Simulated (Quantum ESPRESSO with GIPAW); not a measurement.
## Solid-state NMR of KZnF3 by GIPAW

Wanted: NMR shieldings for each site of KZnF3.

Calculated with Quantum ESPRESSO with GIPAW 8.0dev (patched build); DFT, PBE, plane-wave PAW (pslibrary 1.0.0 recipes), scalar-relativistic, GIPAW; a patched development version of the program.

## Step 1: Set-up

The structure is cubic, space group Pm-3m (No. 221). The conventional cell has a = 4.050 Å, b = 4.050 Å, c = 4.050 Å, α = 90.00°, β = 90.00°, γ = 90.00°. Nearest to Zn lie 6 F at 2.02 Å. K has 12 F at 2.86 Å nearest. Nearest to F lie 2 Zn at 2.02 Å and 4 K at 2.86 Å. Farther neighbours and most contacts between anions are not listed.

The cell is an entry of the Crystallography Open Database; it need not be the form that is stable at ambient conditions.

## Step 2: Ground state

The shielding is a linear response of the occupied states, which this run provides. It is converged far beyond what an energy needs, since the response uses the wavefunctions themselves. No empty states are asked for: the response is solved without them. The mesh has a spacing of 0.39 Å⁻¹ at most. The PAW files were made with ld1.x from the pslibrary 1.0.0 recipes, with GIPAW reconstruction switched on.

File scf.in:

```
&control
  calculation = 'scf'
  prefix = 'x'
  outdir = './tmp/'
  pseudo_dir = './'
/
&system
  ibrav = 0
  nat = 5
  ntyp = 3
  ecutwfc = 55
  ecutrho = 330
  nbnd = 21
/
&electrons
  conv_thr = 1.0d-10
  mixing_beta = 0.7
  electron_maxstep = 100
/
ATOMIC_SPECIES
  Zn 65.380 Zn.pbe-dn-kjpaw_psl.1.0.0-gipaw.UPF
  K 39.098 K.pbe-spn-kjpaw_psl.1.0.0-gipaw.UPF
  F 18.998 F.pbe-n-kjpaw_psl.1.0.0-gipaw.UPF
CELL_PARAMETERS angstrom
  4.05000000 0.00000000 0.00000000
  0.00000000 4.05000000 0.00000000
  0.00000000 0.00000000 4.05000000
ATOMIC_POSITIONS crystal
  Zn 0.50000000 0.50000000 0.50000000
  K 0.00000000 0.00000000 0.00000000
  F 0.50000000 0.00000000 0.50000000
  F 0.00000000 0.50000000 0.50000000
  F 0.50000000 0.50000000 0.00000000
K_POINTS automatic
  4 4 4 0 0 0
```

Started as:

```bash
$ mpirun -np 2 pw.x -nk 2 -in scf.in > scf.out
```

The program printed:

```text
using ibrav=0 with symmetry is DISCOURAGED, use correct ibrav instead

     bravais-lattice index     =            0
     lattice parameter (alat)  =       7.6534  a.u.
     unit-cell volume          =     448.2927 (a.u.)^3
     number of atoms/cell      =            5
     number of atomic types    =            3
     number of electrons       =        42.00
     number of Kohn-Sham states=           21
     kinetic-energy cutoff     =      55.0000  Ry
     charge density cutoff     =     330.0000  Ry
     scf convergence threshold =      1.0E-10
     mixing beta               =       0.7000
     number of iterations used =            8  plain     mixing
     Exchange-correlation= SLA-PW-PBX-PBC
                           (   1   4   3   4   0   0   0)
[...]
Zn               12.00    65.38000     Zn( 1.00)
     K                 9.00    39.09800     K ( 1.00)
     F                 7.00    18.99800     F ( 1.00)

     48 Sym. Ops., with inversion, found
[...]
number of k points=    10
[...]
Dense  grid:    45385 G-vectors     FFT dimensions: (  45,  45,  45)

     Smooth grid:    24837 G-vectors     FFT dimensions: (  40,  40,  40)

     Check: negative core charge=   -0.000002

     Initial potential from superposition of free atoms

     starting charge      41.9775, renormalised to      42.0000
     Starting wfcs are   29 randomized atomic wfcs

     Self-consistent Calculation

     iteration #  1     ecut=    55.00 Ry     beta= 0.70
     Davidson diagonalization with overlap
     ethr =  1.00E-02,  avg # of iterations =  1.7

     total energy              =    -535.05775117 Ry
     estimated scf accuracy    <       0.47926129 Ry

     iteration #  2     ecut=    55.00 Ry     beta= 0.70
     Davidson diagonalization with overlap
     ethr =  1.14E-03,  avg # of iterations =  3.5

     total energy              =    -535.19907098 Ry
     estimated scf accuracy    <       0.43193709 Ry

     iteration #  3     ecut=    55.00 Ry     beta= 0.70
     Davidson diagonalization with overlap
     ethr =  1.03E-03,  avg # of iterations =  2.0

     total energy              =    -535.27972679 Ry
     estimated scf accuracy    <       0.00347067 Ry

[...]
total energy              =    -535.28214154 Ry
[...]
iteration # 11     ecut=    55.00 Ry     beta= 0.70
     Davidson diagonalization with overlap
     ethr =  5.07E-12,  avg # of iterations =  3.9

     total energy              =    -535.28214154 Ry
     estimated scf accuracy    <          8.9E-10 Ry

     iteration # 12     ecut=    55.00 Ry     beta= 0.70
     Davidson diagonalization with overlap
     ethr =  2.12E-12,  avg # of iterations =  2.7

     End of self-consistent calculation
     [one-electron energies left out]

!    total energy              =    -535.28214154 Ry
     total all-electron energy =     -5396.156086 Ry
     estimated scf accuracy    <          7.3E-12 Ry

     The total energy is the sum of the following terms:
     one-electron contribution =    -160.84899262 Ry
     hartree contribution      =     115.52526136 Ry
     xc contribution           =     -87.62210479 Ry
     ewald contribution        =    -218.00757669 Ry
     one-center paw contrib.   =    -184.32872881 Ry

     convergence has been achieved in  12 iterations
[...]
JOB DONE.
```

The job ended after 20 s (2 MPI ranks of Arm Neoverse V1, shared host; peak memory 0.32 GiB).

It converged in 12 cycles to an estimated accuracy of 7e-12 Ry, on 10 irreducible k-points.

## Step 3: Shieldings

The job finds the current that a weak uniform field induces (applied as a long wave, q_gipaw) and the field that this current makes at each nucleus. On atoms with p or d valence electrons much of the paramagnetic part arises close to the nucleus, where the PAW partial waves rebuild the true states. pawproj makes the reconstruction use the PAW data sets' own projectors.

File nmr.in:

```
&inputgipaw
  job = 'nmr'
  prefix = 'x'
  tmp_dir = './tmp/'
  restart_mode = 'from_scratch'
  verbosity = 'low'
  q_gipaw = 0.01
  spline_ps = .true.
  conv_threshold = 1.0d-14
  use_nmr_macroscopic_shape = .true.
  pawproj(1) = .true.
  pawproj(2) = .true.
  pawproj(3) = .true.
/
```

Started as:

```bash
$ mpirun -np 2 gipaw.x -nk 2 -in nmr.in > nmr.out
```

The program printed:

```text
[banner, memory and clock lines left out]
[a note of our patched build left out]

     Parallelizing q-star over 1 images

     IMPORTANT: XC functional enforced from input :
     Exchange-correlation= PBE
                           (   1   4   3   4   0   0   0)
     Any further DFT definition will be discarded
     Please, verify this is what you really want

     Check: negative core charge=   -0.000002
[...]
projs nearly linearly dependent: l=0  n1,n2= 1, 2  s=  0.99585241
[...]
alpha_pv=     54.1766 eV

     spline_ps is .false., expect some extrapolation errors

     q-space interpolation up to    66.00 Rydberg

     GIPAW job: nmr
     NMR macroscopic correction: yes
             0.6667          0.0000          0.0000
             0.0000          0.6667          0.0000
             0.0000          0.0000          0.6667
[...]
Computing the magnetic susceptibility     isolve=0    ethr=  0.1000E-13
     Starting from scratch
     k-point #    1 of     5      pool #  1    cpu time:       2.6
[...]
End of magnetic susceptibility calculation

     f-sum rule (1st term):
           -32.3385          0.0000          0.0000
             0.0000        -32.3385          0.0000
             0.0000          0.0000        -32.3385

     f-sum rule (2nd term):
            -1.2421          0.0000          0.0000
             0.0000         -1.2421          0.0000
             0.0000          0.0000         -1.2421

     f-sum rule (should be   -33.5699):
           -33.5806          0.0000          0.0000
             0.0000        -33.5806          0.0000
             0.0000          0.0000        -33.5806

[... susceptibilities left out ...]
     Contributions to the NMR chemical shifts: -------------------------------

     Macroscopic shape contribution in ppm:                    9.37
             9.3716         -0.0000         -0.0000
            -0.0000          9.3716         -0.0000
            -0.0000         -0.0000          9.3716

     Core contribution in ppm:

     Atom  1  Zn  pos: (  0.500000  0.500000  0.500000)  core sigma:        2275.73
     Atom  2  K   pos: (  0.000000  0.000000  0.000000)  core sigma:        1193.41
     Atom  3  F   pos: (  0.500000  0.000000  0.500000)  core sigma:         306.42
     Atom  4  F   pos: (  0.000000  0.500000  0.500000)  core sigma:         306.42
     Atom  5  F   pos: (  0.500000  0.500000  0.000000)  core sigma:         306.42

     Bare contribution in ppm:

     Atom  1  Zn  pos: (  0.500000  0.500000  0.500000)  bare sigma:          38.18
[...]
Atom  2  K   pos: (  0.000000  0.000000  0.000000)  bare sigma:         119.92
[...]
Atom  3  F   pos: (  0.500000  0.000000  0.500000)  bare sigma:          95.56
[...]
Atom  4  F   pos: (  0.000000  0.500000  0.500000)  bare sigma:          95.56
[...]
Atom  5  F   pos: (  0.500000  0.500000  0.000000)  bare sigma:          95.56
[...]
Diamagnetic contribution in ppm:

     Atom  1  Zn  pos: (  0.500000  0.500000  0.500000)  dia sigma:         216.07
[...]
Atom  2  K   pos: (  0.000000  0.000000  0.000000)  dia sigma:          -4.06
[...]
Atom  3  F   pos: (  0.500000  0.000000  0.500000)  dia sigma:          42.94
[...]
Atom  4  F   pos: (  0.000000  0.500000  0.500000)  dia sigma:          42.94
[...]
Atom  5  F   pos: (  0.500000  0.500000  0.000000)  dia sigma:          42.94
[...]
Paramagnetic contribution in ppm:

     Atom  1  Zn  pos: (  0.500000  0.500000  0.500000)  para sigma:         957.14
[...]
Atom  2  K   pos: (  0.000000  0.000000  0.000000)  para sigma:        -215.43
[...]
Atom  3  F   pos: (  0.500000  0.000000  0.500000)  para sigma:         207.50
[...]
Atom  4  F   pos: (  0.000000  0.500000  0.500000)  para sigma:         207.50
[...]
Atom  5  F   pos: (  0.500000  0.500000  0.000000)  para sigma:         207.50
[...]
Paramagnetic US occ-occ contribution in ppm:

     Atom  1  Zn  pos: (  0.500000  0.500000  0.500000)  para_oo sigma:          -9.09
[...]
Atom  2  K   pos: (  0.000000  0.000000  0.000000)  para_oo sigma:          -0.91
[...]
Atom  3  F   pos: (  0.500000  0.000000  0.500000)  para_oo sigma:          -1.23
[...]
Atom  4  F   pos: (  0.000000  0.500000  0.500000)  para_oo sigma:          -1.23
[...]
Atom  5  F   pos: (  0.500000  0.500000  0.000000)  para_oo sigma:          -1.23
[...]
Paramagnetic US L_R Q_R contribution in ppm:

     Atom  1  Zn  pos: (  0.500000  0.500000  0.500000)  para_lq sigma:       -1675.12
[...]
Atom  2  K   pos: (  0.000000  0.000000  0.000000)  para_lq sigma:         104.00
[...]
Atom  3  F   pos: (  0.500000  0.000000  0.500000)  para_lq sigma:        -320.60
[...]
Atom  4  F   pos: (  0.000000  0.500000  0.500000)  para_lq sigma:        -320.60
[...]
Atom  5  F   pos: (  0.500000  0.500000  0.000000)  para_lq sigma:        -320.60
[...]
Total NMR chemical shifts in ppm: ---------------------------------------
     (adopting the Simpson convention for anisotropy and asymmetry)-----------

     Atom  1  Zn  pos: (  0.500000  0.500000  0.500000)  Total sigma:        1812.28
          1812.2756          0.0000         -0.0000
             0.0000       1812.2756          0.0000
            -0.0000         -0.0000       1812.2756

     Zn      1    anisotropy:     -0.00    eta:    0.0000
[...]
Atom  2  K   pos: (  0.000000  0.000000  0.000000)  Total sigma:        1206.30
          1206.2979          0.0000         -0.0000
            -0.0000       1206.2979         -0.0000
            -0.0000          0.0000       1206.2979

     K       2    anisotropy:      0.00    eta:    0.0000
[...]
Atom  3  F   pos: (  0.500000  0.000000  0.500000)  Total sigma:         339.96
           329.0486          0.0000         -0.0000
            -0.0000        361.7968         -0.0000
             0.0000          0.0000        329.0486

     F       3    anisotropy:     32.75    eta:    0.0000
[...]
Atom  4  F   pos: (  0.000000  0.500000  0.500000)  Total sigma:         339.96
[... its tensor is left out ...]
     Atom  5  F   pos: (  0.500000  0.500000  0.000000)  Total sigma:         339.96
[... its tensor is left out ...]
```

Run time: 2.3 min. Hardware: 2 MPI ranks; peak memory 0.24 GiB.

The f-sum rule is met to 0.011 of 33.6 (0.03 %). Converged shieldings require that this miss be small, but a small miss does not prove them.

From the symmetric part of each tensor, with principal values σ11 ≤ σ22 ≤ σ33: σ_iso is their mean, the span is σ33 − σ11 and the skew 3(σ_iso − σ22)/span. (gipaw.x prints an anisotropy in another convention.)

```csv
site,atom no.,atoms in cell,σ_iso (ppm),span (ppm),skew
Zn,1,1,1803,0,-
K,2,1,1196.9,0.0,-
F,3,3,330.6,32.7,1.00
```

The printed totals hold a macroscopic shape term of 9.4 ppm, which is taken off the shieldings here and below (some reference lines add a sphere's term back, as they say). It is the term of a spherical sample, from the valence susceptibility, a rough estimate, since the susceptibility converges slowly and lacks part of the PAW terms. Differences within the crystal don't depend on it, but shieldings of different compounds can't be compared to better than a few ppm without it.

Zn and K sit on cubic site symmetry, where the tensor must be isotropic. An axis of order three or more runs through F, so two principal values coincide and the skew is ±1. In this run the largest span is that of F (site symmetry 4/mmm), with principal values 319.7, 319.7 and 352.4 ppm.

How the isotropic values are made up (ppm). The core part is that of the free atom's core; bare is the current of the smooth valence states; the last two are what the PAW spheres add to the diamagnetic and the paramagnetic current:

| site | core | bare | reconstruction, dia | reconstruction, para |
| --- | --- | --- | --- | --- |
| Zn | 2275.7 | 38.2 | 216.1 | -727.1 |
| K | 1193.4 | 119.9 | -4.1 | -112.3 |
| F | 306.4 | 95.6 | 42.9 | -114.3 |

## Step 4: NMR parameters by site

Spectra are read against a reference compound, and shifts rise as shieldings fall. A slope other than one corrects for the functional's tendency to overstate or understate differences of shielding.

Shifts follow from reference lines fitted to measured solids with this functional and these files. 19F: δ = (115.5 − σ) / 1.179, zero at CFCl3, fitted to 7 measured values, from BaF2, CdF2, KF, LiF, MgF2, NaF and ZnF2, with a scatter of 6.5 ppm r.m.s. (CaF2 fall off this line, as semilocal functionals put their cations' empty d or f shells too low, and are left out), on σ without the shape term. Kinds of site that fitted badly were split off after the misses were seen, so the scatter is that of the points kept.

Covalently bonded atoms count as neighbours within 1.18 times the sum of their radii. Otherwise a cation's neighbours lie within 1.2 times its shortest bond (1.3 for large cations, each anion's radius taken off where they differ), and an anion's are the cations that count it.

```csv
site,atom no.,atoms in cell,surroundings,bonds (Å),δ_iso (ppm)
Zn,1,1,ZnF6,2.025,-
K,2,1,KF12,2.864,-
F,3,3,bound to Zn2K4,2.02 to 2.86,-182.4
```

Simulated spectrum, 19F MAS at 60 kHz, 20 T (801.6 MHz), lines broadened by 2 ppm; rigid lattice, with dipolar and J couplings left out: a single narrow line at -182.4 ppm.

## Step 5: Cost against result

Each row names what was changed: the other centring of the mesh tests the sampling; another cell volume at fixed fractional coordinates shows the pull of bond length; another mesh tests the sampling of the zone.

Changes of σ_iso (ppm) against the run above (PBE, cutoffs 55 and 330 Ry, mesh 4×4×4, 5.3 min). Times are CPU times of pw.x and gipaw.x together, on 2 MPI ranks of Arm Neoverse V1, shared host; on a shared host they are rough.

```
           run  CPU time  f-sum miss     Zn     K     F
  mesh shifted   2.5 min       0.010   +0.9  +0.4  +0.8
volume × 0.960   4.7 min       0.011  -37.5  -8.9  -1.8
    mesh 5×5×5   5.5 min       0.010   +0.5  +0.2  +0.5
```

The largest move is -37.5 ppm, on Zn, from volume × 0.960.

## Step 6: What came out

```json
{
  "19F shift": "-182.4 ppm",
  "39K shielding without shape term": "1196.9 ppm",
  "67Zn shielding without shape term": "1803 ppm"
}
```

**Reading.** 19F has one site (bound to Zn2K4), with isotropic shift -182.4 ppm. Going to mesh 5×5×5 changes no isotropic shielding by more than 0.52 ppm, so the main run is converged in that respect. A higher cutoff was not carried through on these files. This build of gipaw.x prints that it is not audited and that its numbers are no references by themselves. It also reports spline_ps as false although the input sets it; why was not traced.

[Banner, clock, file and message-heading lines were taken out of the pw.x and gipaw.x logs.]

[Logs are printed without paths, hosts, clocks, repeated set-up lines and the standing remarks that a program may print on its own settings, such as how far it seeks lower states.]

[Hosts, paths, dates, database ids (printed as entryN), source tags and the programs' standing remarks are cut or masked in the printed files.]

[Where no reference line passes its bar on scatter, no shift is given, so a measured shift of this compound may stand uncompared.]
